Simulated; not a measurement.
# AlN (P6_3mc): V_N, q = 0, part 2 of 2

Wanted: the geometry of V_N at charge 0 in AlN (P6_3mc), and the states that it brings. We take a cell of 128 host atoms with 1 N taken out.

Plane-wave PAW DFT, PBEsol and HSE06; relaxation and single points of a defect supercell.

So far. Step 4 (Single point on the relaxed structure): Under PBEsol at one point at (¼, ¼, ¼), the highest filled state is spin up, spread over 12 of 127 atoms, and the lowest empty one, 0.70 eV above it, is spin down, spread over 13 of 127 atoms.

## (6) Single point on the relaxed structure, HSE06

Exact exchange opens the gap and lessens the self-interaction that spreads bound carriers; this run is a single point, since a relaxation would cost many times more. This run also reports how far each state near the gap is spread, and the spin density at the nuclei.

The sampling is now the zone centre alone.

q0_M1.hyb/input.yaml reads:

```yaml
crystal:
  checkpoint: "../q0_M1.relax.run"
  host: checkpoint
basis:
  ecutwfc: 420
  xc_grid: 2
hamiltonian:
  xc: hse06
  pseudopotentials: { kind: paw, paw: { folder: soft_1 } }
kpoints:
  mp_grid: { grid: [1, 1, 1] }
magnetization:
  spin_polarized: true
  initial_magnetization: 1
  spin_locking: { lock_magnetization: hard }
scf:
  occupations: { method: fixed }
  max_iter: 60
output:
  forces: true
  charged_corrections:
    epsilon: [4.49, 4.49, 4.72]
    static_epsilon: [8.15, 8.15, 9.65]
    defect_position: [0.553575, 0.636908, 0.75]
  eigenvalues: true
  eigenstates: { localisation: true }
  populations: true
  efg: {}
  write_density: true
  write_potential: true
  volumetric_format: npy
checkpoint:
  read: "../q0_M1.relax.run"
  write: "../q0_M1.hyb.run"
  compress: false
  write_wavefunctions: false
  write_every: 100000
```

Started as:

```console
dft run input.yaml --threads 8 --pin off --max-ram 18841MiB --backend cpu --events-out ev --progress --plain --runs-dir out
```

Elapsed: 7.9 min, on 8 threads of Arm Neoverse V1, shared host; peak memory 5.2 GiB; 60 min of CPU time.

Under HSE06 at the zone centre alone the largest force component on this structure is 0.20 eV/Å, so it isn't at rest in these settings.

Under HSE06 at the zone centre alone, the highest filled state is spin up, spread over 11 of 127 atoms, and the lowest empty one, 1.65 eV above it, is spin up, spread over 13 of 127 atoms.

The largest moments in the atoms' spheres: N32 0.04, N126 0.03, N107 0.03, Al117 0.03, N59 0.02, Al51 0.02 μB.

Contact couplings A = (2/3) μ0 ge μB gN μN ρs / (2S h), for each element's most abundant magnetic isotope:

```
 atom  isotope  distance from the centre (Å)  contact spin density (e/Å³)  A (MHz)
Al117     27Al                          1.90                         1.43    247.7
 Al51     27Al                          1.90                         1.14    196.8
 Al55     27Al                          1.85                        0.881    152.3
Al102     27Al                          1.81                        0.427     73.8
  N32      14N                          3.16                        0.533     25.5
```

Spin density in the ab plane at fractional z = 0.750, through the centre, with atoms of Al and N within 0.45 Å of it.

Ten even steps from '0' (-0.72 × 1e-2 e/Å³) to '9' (5.97 × 1e-2 e/Å³), each cell a mean:
```
11111111111111111111111111111111111111111
11111111111111111111111111111111111111111
11111111111111111111111111111111111111111
11111111111111111111111111111111111111111
11111111111111111111111111111111111111111
11111111111111111111100001111111111111111
11111111111111111112210012321122111111111
11111111111111111245420025741197332111111
11111111111111112579840038951143111111111
11111111111111112479840025311111111111111
11111111111111111112220011111111111111111
11111111111111111111110011111111111111111
11111111111111111111101111111111111111111
11111111111111111111111111111111111111111
11111111111111111111111111111111111111111
11111111111111111111111111111111111111111
11111111111111111111111111111111111111111
11111111111111111111111111111111111111111
11111111111111111111111111111111111111111
11111111111111111111111111111111111111111
11111111111111111111111111111111111111111
11111111111111111111111111111111111111111
11111111111111111111111111111111111111111
11111111111111111111111111111111111111111
```
Columns run along a (14.7 Å), rows up along b (14.7 Å). Atoms in or near the plane, at fractional coordinates: Al at (0.21, 0.29), Al at (0.46, 0.04), Al at (0.17, 0.08), Al at (0.42, 0.33), N at (0.05, 0.14), N at (0.30, 0.39), N at (0.01, 0.43), N at (0.26, 0.18), Al at (0.21, 0.79), Al at (0.45, 0.54), Al at (0.17, 0.58), Al at (0.42, 0.83), N at (0.05, 0.64), N at (0.30, 0.89) and more.

## (7) Single point

Exact exchange opens the gap and lessens the self-interaction that spreads bound carriers; this run is a single point, since a relaxation would cost many times more.

The sampling is now one point at (¼, ¼, ¼).

q0_M1.hybq/input.yaml, as its differences from q0_M1.hyb/input.yaml of step 6:

```diff
@@ -10,3 +10,3 @@
 kpoints:
-  mp_grid: { grid: [1, 1, 1] }
+  mp_grid: { grid: [1, 1, 1], shift: [0.25, 0.25, 0.25] }
 magnetization:
@@ -25,11 +25,5 @@
   eigenvalues: true
-  eigenstates: { localisation: true }
-  populations: true
-  efg: {}
-  write_density: true
-  write_potential: true
-  volumetric_format: npy
 checkpoint:
   read: "../q0_M1.relax.run"
-  write: "../q0_M1.hyb.run"
+  write: "../q0_M1.hybq.run"
   compress: false
```

It took 20 min on 8 threads; peak memory 8.1 GiB.

Under HSE06 at one point at (¼, ¼, ¼) the largest force component on this structure is 0.19 eV/Å, so it isn't at rest in these settings. Filled and empty levels lie 1.62 eV apart, against 0.70 eV under PBEsol at the same k-points.

The largest moments in the atoms' spheres: N32 0.04, Al117 0.03, N126 0.03, N107 0.03, Al51 0.02, N108 0.02 μB.

From the caveats of place-levels on the HSE06 run of this state at one point at (¼, ¼, ¼), each cut to its opening words:

- charge 0 (1 μB): flagged: stability check not made

## (8) Results

| Quantity | Value |
| --- | --- |
| charge | 0 |
| total moment | 1.00 μB, locked in the input |
| energy gained in the first finished relaxation of this state as set up | 2.21 eV, from the randomly displaced start |
| largest displacement from the ideal sites (PBEsol) | 0.11 Å |
| atoms nearest to the centre (PBEsol) | Al 1.81, Al 1.85, Al 1.90, Al 1.90, N 3.00, N 3.02, N 3.06, N 3.06, N 3.06, Al 3.07 Å |
| largest moment in an atom's sphere (PBEsol, zone centre alone) | 0.04 μB on N32, 3.2 Å from the centre |
| highest filled state at the first k-point (PBEsol, one point at (¼, ¼, ¼)) | spin up, spread over 12 of 127 atoms |
| lowest empty state at the first k-point (PBEsol, one point at (¼, ¼, ¼)) | 0.70 eV above it, spin down, spread over 13 of 127 atoms |
| largest moment in an atom's sphere (PBEsol, one point at (¼, ¼, ¼)) | 0.04 μB on N32, 3.2 Å from the centre |
| largest contact hyperfine coupling (PBEsol, one point at (¼, ¼, ¼)) | 292 MHz (27Al, Al117) |
| largest moment in an atom's sphere (PBEsol, 2×2×2 shifted mesh) | 0.04 μB on N32, 3.2 Å from the centre |
| highest filled state at the first k-point (HSE06, zone centre alone) | spin up, spread over 11 of 127 atoms |
| lowest empty state at the first k-point (HSE06, zone centre alone) | 1.65 eV above it, spin up, spread over 13 of 127 atoms |
| largest moment in an atom's sphere (HSE06, zone centre alone) | 0.04 μB on N32, 3.2 Å from the centre |
| largest moment in an atom's sphere (HSE06, one point at (¼, ¼, ¼)) | 0.04 μB on N32, 3.2 Å from the centre |

In words: At charge 0 the cell relaxes by 2.21 eV from its start (a figure that depends in part on that start) in its first finished relaxation; after the last one (PBEsol) atoms stand up to 0.11 Å from the ideal sites; at the first k-point (PBEsol, one point at (¼, ¼, ¼)) the highest filled state is spread over 12 of 127 atoms and the lowest empty one lies 0.70 eV above it. place-levels (HSE06) holds charge 0 at 1 μB, and puts (+1/0) at 4.24 eV above the valence top, with a gap of 5.54 eV. The energy fell by 2.206 eV from the randomly displaced start; against the sites as typed, Al117 ends farthest off, by 0.11 Å, once the mean shift is taken out. Under PBEsol at a 2×2×2 shifted mesh the largest force component on this structure is 0.10 eV/Å, so it isn't at rest in these settings. Under HSE06 at the zone centre alone the largest force component on this structure is 0.20 eV/Å, so it isn't at rest in these settings. What this leaves open (PBEsol results): one k-point off the zone centre stands for the whole zone; PBEsol makes the gap too small and tends to spread out bound carriers.

[Logs are printed without paths, hosts, clocks, repeated set-up lines and the standing remarks that a program may print on its own settings, such as how far it seeks lower states.]

[Hosts, paths, dates, database ids (printed as entryN), source tags and the programs' standing remarks are cut or masked in the printed files.]

[A defect's name tells the site on which it was built; relaxed atoms can leave that site.]

[For some hosts the program warned that the k-mesh of the response run may be too coarse for force constants and the static dielectric constant; such warnings are not shown here.]
